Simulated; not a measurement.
# Bilayer T-TaSe2: surface electronic structure, part 2 of 3

How far below the vacuum do the levels of bilayer T-TaSe2 lie, and where along the normal do they sit? The plain 1×1 cell leaves out the charge-density wave that the real sheet forms.

DFT, PBEsol, plane-wave PAW, default files, scalar-relativistic (the session's first sound run).

So far, work function, upper face (eV): step 3 (relaxing the atoms) 4.71.

### 4. Layer-resolved bands, DOS and potential (continued)

A(k,E), total over k along the path and E. Zero: Fermi level.

Values in eV⁻¹, 12 rows by 16 columns, each cell a mean:
```
1.1 1.6 1.7 2.1 2.9 2.2 0.6 1.4 2.1 1.7 0.8 0.6 1.9 1.7 1.8 1.2
1.2 2.1 2.3 1.9 0.8 0.2 0.1 0.2 0.4 1.0 2.6 3.4 2.6 3.1 3.4 1.1
4.4 2.5 1.3 1.4 2.7 2.3 0.5 1.4 3.3 3.0 1.4 0.3 0.2 0.2 0.7 4.3
0.4 1.5 2.7 2.8 2.4 3.4 6.4 4.5 1.6 0.4 0.2 0.1 0.1 0.4 1.6 0.6
0.1 0.1 0.2 0.3 0.6 2.3 3.1 3.4 2.1 2.0 1.6 1.1 0.9 1.6 0.4 0.1
0.1 0.1 0.5 1.7 2.8 2.8 1.1 1.8 2.9 3.0 2.5 3.0 3.0 0.7 0.1 0.1
1.5 1.6 2.1 3.1 3.3 2.0 1.4 1.7 3.0 2.3 2.5 2.1 2.1 3.1 1.6 1.4
3.6 3.9 4.1 2.3 2.2 2.7 3.6 3.2 2.0 2.4 2.3 2.9 2.9 3.2 4.5 3.7
2.9 3.1 2.4 3.0 1.7 0.7 0.2 0.3 1.3 2.3 2.4 1.9 1.8 1.8 2.4 2.9
3.9 3.1 2.9 2.0 1.2 1.0 0.8 0.9 1.0 1.7 2.5 1.6 1.5 1.5 1.9 3.7
0.3 0.4 0.2 0.2 0.8 1.0 1.1 1.1 1.0 0.5 0.4 1.7 1.7 1.8 1.6 0.3
0.1 0.1 0.1 0.0 0.1 0.1 0.2 0.1 0.1 0.0 0.1 0.1 0.3 0.2 0.1 0.1
```
Columns: k along the path (Å⁻¹) from 0 to 2.88; rows upwards: E (eV) from -7.7 to 3.73.

A(k,E), top over k along the path and E. Zero: Fermi level.

Ten even steps from '_' (0.01 eV⁻¹) to '@' (3.11 eV⁻¹), each cell a mean:
```
......::....::==++==--..__..--::::::....______....::::::::::
__..::----::::..______________..::....____..--==--::....____
__..==----==::..______________________..--****++++++++::____
----________::::::______________..--++**++::..__....--****--
%%++--..........----..______..--++==--..________________--%%
::--++++==::::----==++--..--++==::..__________________..::::
______..--====--::::--##@@##--..____________________..::____
____________....::::::++##**------::______________::::______
____________________----__::--::..::--::::......::..________
________________::==--______----==--::----======..__________
__________..::::::--::......::::..----::::::::::::__________
______....::..::----..______..::::..::::........::::..______
::::::::::--++==--::--======----==--::::::--::::::==--::::::
++++==--==--....::..--++++++--....::....::----------====++++
----==++--::::::..::::______::::....::....::::::::--==++----
..::::..::----::::..__________..::::----::::::::::::..::::..
++==--::--==----..________________::::::::::::::::::::--==++
--::::----::..........______..........::::....__________::--
____..________....____......____....____....________..::..__
__________________..............__________..::::::::..______
____________________________________________________________
____________________________________________________________
```
Columns: k along the path (Å⁻¹) from 0 to 2.88; rows upwards: E (eV) from -7.7 to 3.73.

A(k,E), middle over k along the path and E. Zero: Fermi level.

Values in eV⁻¹, 12 rows by 16 columns, each cell a mean:
```
0.26 0.34 0.36 0.54 0.79 0.61 0.16 0.41 0.59 0.43 0.19 0.12 0.35 0.39 0.41 0.28
0.17 0.24 0.32 0.33 0.17 0.06 0.04 0.05 0.09 0.20 0.39 0.39 0.19 0.30 0.43 0.17
0.77 0.50 0.29 0.32 0.65 0.63 0.16 0.42 0.83 0.64 0.26 0.04 0.02 0.03 0.13 0.72
0.10 0.34 0.60 0.60 0.57 0.87 1.76 1.17 0.40 0.09 0.04 0.03 0.03 0.11 0.39 0.14
0.02 0.03 0.04 0.08 0.15 0.75 1.12 1.15 0.57 0.48 0.41 0.31 0.28 0.45 0.09 0.02
0.04 0.05 0.23 0.67 0.97 0.99 0.34 0.61 1.02 1.02 0.84 0.99 1.04 0.26 0.05 0.04
0.72 0.69 0.81 1.04 1.15 0.63 0.40 0.50 1.02 0.83 0.94 0.79 0.77 1.07 0.65 0.68
0.87 1.01 1.36 0.90 0.74 0.75 0.97 0.85 0.60 0.88 0.82 0.98 0.96 1.10 1.30 0.92
1.10 1.32 0.64 0.76 0.46 0.18 0.04 0.08 0.35 0.61 0.51 0.46 0.48 0.54 1.02 1.10
1.68 1.22 1.27 0.79 0.29 0.18 0.15 0.17 0.21 0.54 1.09 0.69 0.67 0.66 0.75 1.62
0.12 0.17 0.08 0.07 0.31 0.35 0.35 0.35 0.36 0.19 0.17 0.68 0.71 0.76 0.71 0.16
0.03 0.02 0.02 0.02 0.02 0.03 0.06 0.04 0.02 0.02 0.02 0.05 0.12 0.08 0.04 0.03
```
Columns: k along the path (Å⁻¹) from 0 to 2.88; rows upwards: E (eV) from -7.7 to 3.73.

Peaks of A(k,E) at the labelled points: for each region the eleven nearest the zero at most, each over 6 % of that point's highest, and the highest may be left out; weight and spread sum the levels within three half widths or 0.3 eV, so near peaks share levels. Peaks of the spectral function, the first 40 of 75 rows:

| point | weight on | E (eV) | A (1/eV) | weight near the peak | rms spread of levels (eV) |
| --- | --- | --- | --- | --- | --- |
| K | total | -5.36 | 8.634 | 3 | 0.045 |
| K | total | -4.92 | 8.298 | 3 | 0.059 |
| K | total | -3.9 | 6.772 | 2 | 0 |
| K | total | -3.34 | 6.875 | 2 | 0.007 |
| K | total | -2.9 | 6.804 | 2 | 0 |
| K | total | 1.16 | 4.211 | 3 | 0.149 |
| K | total | 1.52 | 10.8 | 5 | 0.111 |
| K | total | 3.7 | 3.648 | 1 | 0 |
| K | top | -5.38 | 1.931 | 0.605 | 0.038 |
| K | top | -4.92 | 3.469 | 1.142 | 0.042 |
| K | top | -3.9 | 2.04 | 0.592 | 0 |
| K | top | -3.34 | 3.218 | 0.975 | 0.007 |
| K | top | -2.9 | 1.639 | 0.454 | 0 |
| K | top | 1.16 | 1.569 | 1.213 | 0.144 |
| K | top | 1.52 | 4.649 | 2.135 | 0.109 |
| K | top | 3.7 | 1.337 | 0.36 | 0 |
| K | middle | -5.36 | 4.779 | 1.788 | 0.047 |
| K | middle | -4.8 | 2.472 | 0.715 | 0.02 |
| K | middle | -3.9 | 2.69 | 0.815 | 0 |
| K | middle | -2.9 | 3.523 | 1.091 | 0 |
| K | middle | 1.14 | 1.088 | 0.296 | 0 |
| K | middle | 1.5 | 1.502 | 0.728 | 0.121 |
| K | middle | 1.74 | 0.922 | 0.728 | 0.121 |
| K | middle | 3.7 | 0.972 | 0.28 | 0 |
| Γ | total | -6.64 | 3.223 | 1 | 0 |
| Γ | total | -5.74 | 3.244 | 1 | 0 |
| Γ | total | -3.06 | 14.43 | 5 | 0.034 |
| Γ | total | -1.68 | 3.367 | 1 | 0 |
| Γ | total | -0.02 | 12.82 | 9 | 0.132 |
| Γ | total | 0.24 | 15.91 | 9 | 0.132 |
| Γ | total | 0.58 | 4.808 | 1 | 0 |
| Γ | top | -6.64 | 1.042 | 0.322 | 0 |
| Γ | top | -5.74 | 1.329 | 0.411 | 0 |
| Γ | top | -3.06 | 5.29 | 1.822 | 0.034 |
| Γ | top | -1.68 | 1.191 | 0.354 | 0 |
| Γ | top | 0.26 | 6.317 | 2.674 | 0.103 |
| Γ | top | 0.56 | 1.525 | 1.098 | 0.141 |
| Γ | middle | -6.64 | 1.138 | 0.356 | 0 |
| Γ | middle | -5.74 | 0.585 | 0.177 | 0 |
| Γ | middle | -3.08 | 3.844 | 1.354 | 0.036 |

The DOS has structure finer than the step of the table below, so its rows give means over 1 eV, whole bins alone (the curve runs from -16.7 to 3.52 eV). Peaks (eV: height): total -13.3: 8.79, -5.2: 6.39, -3.7: 7.29, -3.0: 8.00; Se 4p -5.2: 4.47, -3.7: 4.70, -3.0: 4.85, -2.4: 5.04; Ta 5d -3.0: 2.82, 1.6: 3.25, 2.2: 4.02, 2.7: 4.83; Se 4s -13.3: 7.23; Ta 6s -14.3: 0.390, -14.0: 0.351, -5.7: 0.427, -5.2: 0.381.

* holds the states left over by the projection beside any projected weight of its own. DOS against E, zero at the Fermi level; means over each step; values in states/eV/cell:

| E (eV) | total | Se 4p | Ta 5d | Se 4s | Ta 6s | Ta 6p* |
| --- | --- | --- | --- | --- | --- | --- |
| -16 | 0 | 0 | 0 | 0 | 0 | 0 |
| -15 | 0.314 | 0.00645 | 9.8e-4 | 0.206 | 0.0997 | 6.6e-4 |
| -14 | 1.96 | 0.0683 | 0.0767 | 1.50 | 0.301 | 0.0124 |
| -13 | 5.72 | 0.103 | 0.581 | 4.85 | 0.134 | 0.0375 |
| -12 | 0.00619 | 1.0e-4 | 2.2e-4 | 0.00577 | 2.1e-5 | 5.9e-5 |
| -11 | 0 | 0 | 0 | 0 | 0 | 0 |
| -10 | 0 | 0 | 0 | 0 | 0 | 0 |
| -9 | 0 | 0 | 0 | 0 | 0 | 0 |
| -8 | 0 | 0 | 0 | 0 | 0 | 0 |
| -7 | 0.222 | 0.136 | 0.0500 | 0.00593 | 0.0284 | 0.00172 |
| -6 | 2.59 | 1.61 | 0.562 | 0.0945 | 0.302 | 0.0246 |
| -5 | 4.44 | 3.13 | 0.884 | 0.145 | 0.195 | 0.0843 |
| -4 | 5.00 | 3.24 | 1.45 | 0.148 | 0.0777 | 0.0860 |
| -3 | 6.42 | 4.14 | 1.94 | 0.163 | 0.0504 | 0.115 |
| -2 | 3.95 | 3.08 | 0.657 | 0.0846 | 0.0299 | 0.0900 |
| -1 | 2.06 | 1.16 | 0.824 | 0.0224 | 0.0106 | 0.0429 |
| 0 | 2.79 | 0.851 | 1.84 | 0.0205 | 0.0137 | 0.0639 |
| 1 | 2.98 | 1.04 | 1.82 | 0.0156 | 0.0342 | 0.0771 |
| 2 | 3.86 | 0.740 | 2.93 | 0.0167 | 0.0790 | 0.0936 |
| 3 | 3.63 | 0.764 | 2.42 | 0.0771 | 0.123 | 0.249 |

This run's widths, added to any smearing of the DOS itself: Gaussian 0.15 eV, Lorentzian 0.05 eV. Table of intensity by binding energy, zero at the Fermi level; values in % of the maximum within 13 eV:

| binding energy (eV) | 21.2 eV | 150 eV | 600 eV | 1486.7 eV | 8047.8 eV |
| --- | --- | --- | --- | --- | --- |
| -1 | 0.303 | 0.141 | 0.266 | 0.269 | 0.121 |
| 0 | 26.8 | 7.90 | 19.3 | 21.6 | 9.63 |
| 1 | 26.6 | 10.9 | 21.9 | 22.8 | 10.1 |
| 2 | 45.9 | 31.6 | 49.7 | 44.8 | 19.3 |
| 3 | 98.8 | 51.6 | 92.1 | 89.7 | 39.1 |
| 4 | 43.7 | 25.1 | 42.6 | 40.7 | 18.0 |
| 5 | 54.3 | 38.2 | 59.5 | 54.0 | 24.4 |
| 6 | 25.3 | 16.5 | 27.0 | 25.4 | 12.4 |
| 7 | 0.675 | 0.449 | 0.726 | 0.685 | 0.336 |
| 8 | 0.182 | 0.146 | 0.220 | 0.208 | 0.114 |
| 9 | 0.102 | 0.113 | 0.154 | 0.148 | 0.0950 |
| 10 | 0.0677 | 0.127 | 0.155 | 0.151 | 0.116 |
| 11 | 0.0487 | 0.216 | 0.236 | 0.233 | 0.209 |
| 12 | - | 0.753 | 0.765 | 0.762 | 0.748 |
| 13 | - | 102 | 103 | 104 | 103 |
| 14 | - | 19.8 | 19.8 | 19.7 | 21.0 |
| 15 | - | 2.10 | 2.12 | 2.12 | 2.36 |
| 16 | - | 0.153 | 0.160 | 0.159 | 0.155 |

Maxima picked by a test of local sharpness, so broad peaks and shoulders can be missing; peaks within 0.45 eV of a curve's cut are left out. Valence peaks, by row, the first 40 of 62 rows:

| photon energy (eV) | binding energy (eV) | height (% of the maximum within 13 eV) | main shell | its share (%) |
| --- | --- | --- | --- | --- |
| 21.2 | 5.7 | 36.8 | Se 4p | 53.27 |
| 21.2 | 5.15 | 58.38 | Se 4p | 59.9 |
| 21.2 | 4.85 | 57.95 | Se 4p | 60.55 |
| 21.2 | 4.3 | 68.03 | Ta 5d | 51.15 |
| 21.2 | 3.7 | 83.12 | Ta 5d | 53.1 |
| 21.2 | 3 | 100 | Ta 5d | 57.98 |
| 21.2 | 2.4 | 60.29 | Se 4p | 66.54 |
| 21.2 | 2.05 | 47.95 | Se 4p | 62.4 |
| 21.2 | 1.5 | 35.97 | Se 4p | 66.93 |
| 21.2 | 1.2 | 31.95 | Ta 5d | 59.7 |
| 21.2 | 0.15 | 44.43 | Ta 5d | 84.02 |
| 150 | 14.3 | 15.8 | Se 4s | 92.38 |
| 150 | 13.2 | 112.7 | Se 4s | 95.27 |
| 150 | 5.65 | 24.44 | Se 4p | 75.11 |
| 150 | 5.15 | 41.41 | Se 4p | 79.9 |
| 150 | 4.85 | 39.59 | Se 4p | 85.66 |
| 150 | 4.3 | 40.22 | Se 4p | 79.72 |
| 150 | 3.7 | 48.99 | Se 4p | 77.14 |
| 150 | 3.25 | 50.11 | Se 4p | 76.44 |
| 150 | 3 | 51.94 | Se 4p | 76.83 |
| 150 | 2.4 | 44.46 | Se 4p | 87.17 |
| 150 | 2.05 | 33.26 | Se 4p | 85.75 |
| 150 | 1.5 | 25.5 | Se 4p | 90.91 |
| 150 | 0.35 | 13.35 | Se 4p | 57.17 |
| 150 | 0.15 | 13.16 | Se 4p | 51.37 |
| 600 | 14.3 | 15.72 | Se 4s | 89.22 |
| 600 | 13.2 | 116.6 | Se 4s | 86.66 |
| 600 | 5.65 | 39.64 | Se 4p | 65.71 |
| 600 | 5.15 | 64.91 | Se 4p | 71.54 |
| 600 | 4.85 | 61.88 | Se 4p | 74.83 |
| 600 | 4.3 | 66.97 | Se 4p | 65.23 |
| 600 | 3.7 | 81.4 | Se 4p | 62.89 |
| 600 | 3 | 92.88 | Se 4p | 59.77 |
| 600 | 2.4 | 67.32 | Se 4p | 78.64 |
| 600 | 2.05 | 52.18 | Se 4p | 75.98 |
| 600 | 1.5 | 39.3 | Se 4p | 80.93 |
| 600 | 0.3 | 31.1 | Ta 5d | 65.8 |
| 600 | 0.15 | 32.03 | Ta 5d | 69.6 |
| 1487 | 14.3 | 15.6 | Se 4s | 88.45 |
| 1487 | 13.2 | 117.6 | Se 4s | 84.12 |

From the Fermi level. Table of planar mean, electrostatic potential by z:

| z (Å) | planar mean, electrostatic potential (eV) |
| --- | --- |
| 0 | 4.77 |
| 1 | 4.77 |
| 2 | 4.77 |
| 3 | 4.77 |
| 4 | 4.77 |
| 5 | 4.75 |
| 6 | 4.39 |
| 7 | -2.07 |
| 8 | -5.15 |
| 9 | -13.6 |
| 10 | -7.06 |
| 11 | -4.30 |
| 12 | 2.51 |
| 13 | -1.43 |
| 14 | -5.06 |
| 15 | -12.5 |
| 16 | -7.59 |
| 17 | -4.36 |
| 18 | 2.23 |
| 19 | 4.65 |
| 20 | 4.76 |
| 21 | 4.77 |
| 22 | 4.77 |
| 23 | 4.77 |
| 24 | 4.77 |

Shapes are the site's partial DOS without matrix elements, which overweights lines from ligand s bands. The intensity by emission energy less the core level's binding energy, zero at the Fermi level; read off at these points; values in % of the unpolarised maximum:

| emission energy less the core level's binding energy (eV) | Se K-beta valence | Se K-beta valence, E along x | Se K-beta valence, E along y | Se K-beta valence, E along z | Se L3-N1 | Ta L-beta5 |
| --- | --- | --- | --- | --- | --- | --- |
| -16.0 | 2.04 | 2.00 | 2.00 | 2.11 | 6.47 | 10.2 |
| -15.0 | 2.77 | 2.71 | 2.71 | 2.88 | 19.7 | 13.6 |
| -14.0 | 3.83 | 3.75 | 3.75 | 3.97 | 61.7 | 17.6 |
| -13.0 | 4.46 | 4.33 | 4.33 | 4.71 | 95.9 | 20.0 |
| -12.0 | 4.58 | 4.47 | 4.47 | 4.80 | 30.1 | 20.0 |
| -11.0 | 5.32 | 5.24 | 5.24 | 5.46 | 8.48 | 19.9 |
| -10.0 | 7.02 | 6.96 | 6.96 | 7.13 | 3.97 | 21.7 |
| -9.0 | 10.2 | 10.2 | 10.2 | 10.3 | 2.41 | 26.4 |
| -8.0 | 16.8 | 16.8 | 16.8 | 16.7 | 1.82 | 34.9 |
| -7.0 | 31.2 | 31.4 | 31.4 | 30.7 | 2.06 | 48.3 |
| -6.0 | 56.2 | 56.4 | 56.4 | 55.8 | 3.84 | 65.7 |
| -5.0 | 81.2 | 80.6 | 80.6 | 82.5 | 5.03 | 83.7 |
| -4.0 | 95.8 | 92.9 | 92.9 | 102 | 5.18 | 96.9 |
| -3.3 | 100.0 | 96.5 | 96.5 | 107 | 5.45 | 100.0 |
| -3.0 | 99.1 | 95.5 | 95.5 | 106 | 5.19 | 99.5 |
| -2.0 | 82.1 | 79.5 | 79.5 | 87.3 | 3.30 | 91.4 |
| -1.0 | 54.1 | 53.6 | 53.6 | 54.9 | 1.62 | 78.2 |
| 0.0 | 31.1 | 30.9 | 30.9 | 31.3 | 0.888 | 62.2 |
| 1.0 | 17.1 | 16.8 | 16.8 | 17.4 | 0.465 | 45.5 |

Sums over each group's atoms; left-over states aren't shared out by site. Site centres, by row:

| group | element | shell | occupied states | centre of occupied part (eV) | centre up to the window's top (eV) |
| --- | --- | --- | --- | --- | --- |
| layer 1 | Se | 4s | 1.812 | -12.4 | -12.12 |
| layer 1 | Se | 4p | 4.28 | -3.504 | -2.655 |
| layer 2 | Ta | 6s | 0.6179 | -8.885 | -6.994 |
| layer 2 | Ta | 5d | 3.937 | -3.914 | -0.9088 |
| layer 3 | Se | 4s | 1.81 | -12.47 | -12.21 |
| layer 3 | Se | 4p | 4.28 | -3.699 | -2.885 |
| other layers | Se | 4s | 3.621 | -12.43 | -12.16 |
| other layers | Se | 4p | 8.56 | -3.601 | -2.769 |
| other layers | Ta | 6s | 0.6179 | -8.885 | -6.994 |
| other layers | Ta | 5d | 3.937 | -3.914 | -0.9088 |

Shapes are the site's partial DOS without matrix elements, which overweights lines from ligand s bands. Emission peaks, by row:

| line | energy (eV) | height (%) |
| --- | --- | --- |
| Se K-beta valence | -3.3 | 100 |
| Se K-beta valence, E along x | -3.3 | 96.52 |
| Se K-beta valence, E along y | -3.3 | 96.52 |
| Se K-beta valence, E along z | -3.25 | 106.9 |
| Se L3-N1 | -13.2 | 100 |
| Ta L-beta5 | -3.3 | 100 |

Recipe: projected DOS times atomic cross section and asymmetry factor (linear light, 54.7° from the polarisation), occupied states only, Fermi edge at 20 K, a Lorentzian width of 0.05 eV growing by 0 eV per eV of binding energy, and a resolution of 0.15 eV. Each atom is damped by exp[−depth/(λ cos θ)], θ = 30° from the normal, λ from the universal curve. The files freeze Ta 4f, so the spectra stop above those lines. Curves are cut 10 eV under the photon energy, above any shell that the free atom's threshold puts out of reach, or at the lower edge of the window: 11.2 eV at 21.2 eV, 16.7 eV at 150 eV, 16.7 eV at 600 eV, 16.7 eV at 1486.7 eV and 16.7 eV at 8047.8 eV. A star in tables and legends marks shells that hold the states left over by the projection (1.0 % of the filled ones), a stand-in for orbitals that the files don't project on. Matrix elements of the solid and inelastic losses aren't modelled, nor non-dipole terms, which matter above 3 keV.

Share of each shell in the spectrum's area (%), by photon energy:

| shell | 21.2 eV | 150 eV | 600 eV | 1486.7 eV | 8047.8 eV |
| --- | --- | --- | --- | --- | --- |
| Se 4s | 0.0 | 39.6 | 26.0 | 26.4 | 47.3 |
| Se 4p | 48.4 | 49.8 | 48.2 | 39.9 | 25.2 |
| Ta 6s | 0.0 | 0.9 | 0.8 | 0.9 | 2.7 |
| Ta 5d | 51.4 | 9.5 | 24.9 | 32.5 | 24.4 |

Cross sections used, in Mb an electron:

| shell | 21.2 eV | 150 eV | 600 eV | 1486.7 eV | 8047.8 eV |
| --- | --- | --- | --- | --- | --- |
| Se 4s | - | 0.040 | 0.0052 | 0.0011 | 3.3e-5 |
| Se 4p | 2.0 | 0.021 | 0.0041 | 6.9e-4 | 7.5e-6 |
| Ta 6s | 0.025 | 0.0056 | 9.1e-4 | 2.3e-4 | 1.1e-5 |
| Ta 5d | 5.2 | 0.0093 | 0.0046 | 0.0012 | 1.6e-5 |

Regions along c: top from 14.5 to 21.0 Å, middle from 10.1 to 14.5 Å.

States with weight above 0.08 nearest the zero at K of the zone, within the window kept, -6.7 to 3.8 eV (levels that the program groups as degenerate share a row):

| E (eV) | weight, total | weight, top | weight, middle |
| --- | --- | --- | --- |
| -4.80 | 1.00 | 0.15 | 0.70 |
| -3.90 | 2.00 | 0.59 | 0.81 |
| -3.34 | 1.00 | 0.49 | 0.02 |
| -3.32 | 1.00 | 0.49 | 0.03 |
| -2.90 | 2.00 | 0.45 | 1.09 |
| 1.14 | 1.00 | 0.35 | 0.30 |
| 1.46 | 2.00 | 0.86 | 0.28 |
| 1.56 | 2.00 | 0.87 | 0.25 |
| 1.76 | 1.00 | 0.40 | 0.20 |
| 3.69 | 1.00 | 0.36 | 0.28 |

States with weight above 0.08 nearest the zero at Γ of the zone, within the window kept, -6.7 to 3.8 eV (levels that the program groups as degenerate share a row):

| E (eV) | weight, total | weight, top | weight, middle |
| --- | --- | --- | --- |
| -3.12 | 1.00 | 0.32 | 0.36 |
| -3.07 | 2.00 | 0.74 | 0.52 |
| -3.03 | 2.00 | 0.76 | 0.47 |
| -1.68 | 1.00 | 0.35 | 0.29 |
| -0.06 | 2.00 | 0.51 | 0.97 |
| -0.02 | 1.00 | 0.38 | 0.24 |
| 0.11 | 2.00 | 0.59 | 0.82 |
| 0.25 | 2.00 | 0.89 | 0.23 |
| 0.27 | 2.00 | 0.82 | 0.36 |
| 0.59 | 1.00 | 0.28 | 0.44 |

States with weight above 0.08 nearest the zero at M of the zone, within the window kept, -6.7 to 3.8 eV (levels that the program groups as degenerate share a row):

| E (eV) | weight, total | weight, top | weight, middle |
| --- | --- | --- | --- |
| -2.68 | 1.00 | 0.28 | 0.44 |
| -2.54 | 1.00 | 0.35 | 0.30 |
| -1.56 | 1.00 | 0.30 | 0.39 |
| -1.30 | 1.00 | 0.39 | 0.21 |
| -1.28 | 1.00 | 0.28 | 0.44 |
| -1.00 | 1.00 | 0.36 | 0.28 |
| 2.40 | 1.00 | 0.48 | 0.03 |
| 2.40 | 1.00 | 0.48 | 0.03 |
| 2.86 | 1.00 | 0.42 | 0.16 |
| 2.97 | 1.00 | 0.46 | 0.09 |

The largest force component on a free atom is 0.145 eV/Å. The relaxation held a dispersion term that this run leaves out, so the two needn't agree; the term doesn't enter the levels. The work function differs by 0.06 eV from that of the relaxation's coarser mesh, a measure of the mesh error. At the Fermi level the DOS is 3.40 states/eV a cell, and on the broadened curves Ta 5d holds 66 % of the total there.

The run (SCF, states at listed k-points, fields at the nuclei and DOS, PBEsol, TaSe2, 6 atoms, k-mesh 12×12×1, cutoff 420 eV) took 18 s on 2 threads of Arm Neoverse V2, shared host.

(Continued in part 3 of 3.)

[Logs are printed without paths, hosts, clocks, repeated set-up lines and the standing remarks that a program may print on its own settings, such as how far it seeks lower states.]

[Hosts, paths, dates, database ids (printed as entryN), source tags and the programs' standing remarks are cut or masked in the printed files.]

[Maps of the electrostatic potential energy from the program leave out the sawtooth potential of an applied field or a dipole correction, so their vacuum need not be flat; work functions include it.]
